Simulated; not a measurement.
# hypothetical ScV: parallel and opposed starts

Does hypothetical ScV prefer parallel or opposed moments?

Method: PBEsol; plane-wave spin-polarised DFT, collinear, default PAW files, relaxation of atoms and cell.

This is a report of a sequence of runs, with most program output left out.

## Step 1: The starting structure

The structure is orthorhombic, space group Cmcm (No. 63). Conventional cell: a = 4.095 Å, b = 10.328 Å, c = 3.809 Å, α = 90.00°, β = 90.00°, γ = 90.00°. Nearest to Sc lie 7 V at 2.88 to 3.14 Å. V has 2 V at 2.20 Å and 7 Sc at 2.88 to 3.14 Å nearest. invented: YCo (Cmcm) with Sc for Y, V for Co. Farther neighbours are not listed.

## Step 2: Coarse relaxation

Cell and atoms are relaxed together, until forces and stress fall under their thresholds.

File input.yaml:

```yaml
crystal:
  lattice:
    - [2.047306, -5.164249, 0.0]
    - [2.047306, 5.164249, 0.0]
    - [0.0, 0.0, 3.808953]
  atoms:
    - { symbol: Sc, position: [0.14277756, 0.85722244, 0.25] }
    - { symbol: Sc, position: [0.85722244, 0.14277756, 0.75] }
    - { symbol: V, position: [0.44679314, 0.55320686, 0.25], spin: 1.5 }
    - { symbol: V, position: [0.55320686, 0.44679314, 0.75], spin: 1.5 }
magnetization:
  spin_polarized: true
kpoints:
  mp_grid: { grid: [6, 6, 6] }
hamiltonian:
  xc: pbesol
scf:
  occupations: { method: fermi_dirac, width: 0.1 }
  lower_state_search: "off"
relax:
  adjacent_minimum: "off"
  f_tol: 0.05
  max_steps: 40
  cell: { stress_tol: 0.5 }
```

Command:

```bash
> dft run input.yaml --threads 2 --pin off --max-ram 5120MiB --backend cpu --events-out ev --progress --plain --runs-dir out
```

It took 2.8 min on 2 threads of Arm Neoverse V2, shared host; peak memory 0.52 GiB; 5.4 min of CPU time.

Relaxation path:

| step | energy less that of the first step (eV) | largest force component (eV/Å) | pressure (GPa) | volume (Å³) |
| --- | --- | --- | --- | --- |
| 1 | 0.0000 | 0.2515 | -2.65 | 80.54 |
| 2 | -0.0928 | 0.4826 | 2.31 | 74.56 |
| 3 | -0.2284 | 0.3129 | 3.62 | 72.11 |
| 4 | -0.4097 | 0.1526 | 4.18 | 70.29 |
| 5 | -0.6521 | 0.2004 | 1.75 | 70.78 |
| 6 | -0.7803 | 0.1077 | 0.90 | 70.49 |
| 7 | -0.7316 | 0.1907 | -4.48 | 75.27 |
| 8 | -0.8080 | 0.1822 | 0.70 | 70.55 |
| 9 | -0.8360 | 0.4428 | 0.43 | 70.53 |
| 10 | -0.8170 | 0.1277 | 0.52 | 69.41 |
| 11 | -0.8629 | 0.1881 | -0.35 | 70.65 |
| 12 | -0.8712 | 0.0056 | 0.57 | 69.55 |
| 13 | -0.8736 | 0.0179 | 0.14 | 69.97 |
| 14* | -0.8899 | 0.0193 | 0.61 | 69.97 |
| 15 | -0.8926 | 0.0045 | 0.14 | 70.26 |
| 16* | -0.8927 | 0.0045 | 0.14 | 70.26 |

Relaxation steps marked * repeat the geometry before them on a plane-wave basis chosen anew for their cell, so energy and pressure can jump there. Relaxation steps 7, 10 were tried and not accepted.

Forces are held to the 8 operations that the run works with; a distortion that breaks them can't arise in this run.

| cell as run | before | after | change |
| --- | --- | --- | --- |
| a (Å) | 5.555 | 5.708 | +2.8 % |
| b (Å) | 5.555 | 5.708 | +2.8 % |
| c (Å) | 3.809 | 4.406 | +15.7 % |
| γ (°) | 136.75 | 150.70 | +10.2 % |
| volume (Å³/atom) | 20.14 | 17.56 | -12.8 % |

The atoms that moved most (Å, as changes of fractional coordinates times the final cell):

| atom | dx | dy | dz | length |
| --- | --- | --- | --- | --- |
| Sc1 | 0.000 | -0.315 | 0.000 | 0.315 |
| Sc2 | 0.000 | 0.315 | 0.000 | 0.315 |
| V3 | 0.000 | 0.008 | 0.000 | 0.008 |
| V4 | 0.000 | -0.008 | 0.000 | 0.008 |

The relaxed structure:

```cif
data_structure
_symmetry_space_group_name_H-M 'P 1'
_symmetry_Int_Tables_number 1
_cell_length_a 5.7084
_cell_length_b 5.7084
_cell_length_c 4.4062
_cell_angle_alpha 90.000
_cell_angle_beta 90.000
_cell_angle_gamma 150.704
_cell_volume 70.26
loop_
_atom_site_label
_atom_site_type_symbol
_atom_site_fract_x
_atom_site_fract_y
_atom_site_fract_z
_atom_site_occupancy
Sc1 Sc 0.17131 0.82869 0.25000 1
Sc2 Sc 0.82869 0.17131 0.75000 1
V3 V 0.44605 0.55395 0.25000 1
V4 V 0.55395 0.44605 0.75000 1
```

The relaxation ends with a largest force component of 0.0045 eV/Å and a pressure of 0.14 GPa.

## Step 3: Relaxation

This relaxation starts from the cell in which the run before ended, with a plane-wave basis chosen for that cell.

input.yaml, the sections that differ from step 2:

```yaml
crystal:
  lattice:
    - [1.44355287, -5.52281878, 0.0]
    - [1.44355287, 5.52281878, 0.0]
    - [0.0, 0.0, 4.40619385]
  atoms:
    - { symbol: Sc, position: [0.17131494, 0.82868506, 0.25] }
    - { symbol: Sc, position: [0.82868506, 0.17131494, 0.75] }
    - { symbol: V, position: [0.4460532, 0.5539468, 0.25], spin: 1.5 }
    - { symbol: V, position: [0.5539468, 0.4460532, 0.75], spin: 1.5 }
kpoints:
  mp_grid: { grid: [12, 12, 8] }
relax:
  adjacent_minimum: "off"
  f_tol: 0.01
  max_steps: 60
  cell: {}
# magnetization, hamiltonian, scf: as in step 2
```

Wall time 1.9 min (2 threads); peak memory 0.89 GiB; 3.7 min of CPU time.

Step by step:

| step | energy less that of the first step (eV) | largest force component (eV/Å) | pressure (GPa) | volume (Å³) |
| --- | --- | --- | --- | --- |
| 1 | 0.0000 | 0.0142 | 0.16 | 70.26 |
| 2 | -0.0003 | 0.0215 | -0.05 | 70.43 |
| 3 | -0.0005 | 0.0100 | 0.01 | 70.35 |
| 4* | -0.0005 | 0.0099 | 0.01 | 70.35 |

Relaxation steps marked * repeat the geometry before them on a plane-wave basis chosen anew for their cell, so energy and pressure can jump there.

Forces are held to the 8 operations that the run works with; a distortion that breaks them can't arise in this run.

| conventional cell, symmetrised | before | after | change |
| --- | --- | --- | --- |
| a (Å) | 2.887 | 2.881 | -0.2 % |
| b (Å) | 11.046 | 11.045 | -0.0 % |
| c (Å) | 4.406 | 4.422 | +0.4 % |
| volume (Å³/atom) | 17.56 | 17.59 | +0.1 % |

## Step 4: Order 1, typed as ferro ++

The density is converged from the given moments; the state reached depends on that start.

All moments start parallel, the simplest order.

File input.yaml:

```yaml
crystal:
  lattice:
    - [1.44054089, -5.52256401, 0.0]
    - [1.44054089, 5.52256401, 0.0]
    - [0.0, 0.0, 4.42176871]
  atoms:
    - { symbol: Sc, position: [0.1711162, 0.8288838, 0.25] }
    - { symbol: Sc, position: [0.8288838, 0.1711162, 0.75] }
    - { symbol: V, position: [0.44597862, 0.55402138, 0.25], spin: 1.5 }
    - { symbol: V, position: [0.55402138, 0.44597862, 0.75], spin: 1.5 }
magnetization:
  spin_polarized: true
kpoints:
  mp_grid: { grid: [12, 12, 8] }
hamiltonian:
  xc: pbesol
scf:
  occupations: { method: fermi_dirac, width: 0.1 }
checkpoint:
  write: ground.run
  compress: false
  write_wavefunctions: false
  write_every: 100000
```

The job ended after 30 s (2 threads; peak memory 0.93 GiB).

The site moment vanishes on all atoms.

The run ends non-magnetic by the rule used here (no moment over 0.15 μB; the largest is 0.000).

## Step 5: Order 2, typed as antiferro q=(1/2,1/2,0) +−−+

Wavevectors q are in fractions of the reciprocal vectors of the first cell as typed.

Opposed moments come next; the k mesh has the same density, so that energies compare.

This order needs a doubled cell of 8 atoms.

input.yaml, the sections that differ from step 4:

```yaml
crystal:
  lattice:
    - [2.88108178, -11.04512802, 0.0]
    - [2.88108178, 0.0, 0.0]
    - [0.0, 0.0, 4.42176871]
  atoms:
    - { symbol: Sc, position: [0.6711162, 0.8288838, 0.25] }
    - { symbol: Sc, position: [0.1711162, 0.8288838, 0.25] }
    - { symbol: Sc, position: [0.3288838, 0.1711162, 0.75] }
    - { symbol: Sc, position: [0.8288838, 0.1711162, 0.75] }
    - { symbol: V, position: [0.94597862, 0.55402138, 0.25], spin: 1.5 }
    - { symbol: V, position: [0.44597862, 0.55402138, 0.25], spin: -1.5 }
    - { symbol: V, position: [0.05402138, 0.44597862, 0.75], spin: -1.5 }
    - { symbol: V, position: [0.55402138, 0.44597862, 0.75], spin: 1.5 }
kpoints:
  mp_grid: { grid: [6, 12, 8] }
# magnetization, hamiltonian, scf, checkpoint: as in step 4
```

Wall time 3 min (2 threads); peak memory 2.1 GiB.

The site moment vanishes on all atoms.

The run ends non-magnetic by the rule used here (no moment over 0.15 μB; the largest is 0.000).

## Step 6: Outcome

| Quantity | Value |
| --- | --- |
| lowest state found | non-magnetic |
| starts that kept a moment | 0 of 2 |

None of the 2 starts keeps a moment, so these runs find no magnetism at this level; orders in larger cells may still exist. The runs' energies spread over under 0.001 meV an atom. Over both relaxations the volume changed by -12.6 %. The shortest V–V distance went from 2.20 to 2.51 Å.

To bear in mind: Only free energies at a smearing of 0.1 eV are compared; with states at the Fermi level the differences shift at zero width. Only the starts of this study were tried, which is no proof of the ground state: further patterns and wavevectors are not in the ranking. The compound is invented; its stability against other structures was not tested.

[Logs and program files are shortened in this print: banners, set-up blocks, solver, clock and traceback lines can be left out without a mark of their own.]

[Logs are printed without paths, hosts, clocks, repeated set-up lines and the standing remarks that a program may print on its own settings, such as how far it seeks lower states.]

[Hosts, paths, dates, database ids (printed as entryN), source tags and the programs' standing remarks are cut or masked in the printed files.]

[Where a cell is said to come from a database of computed structures, the database is the Materials Project.]
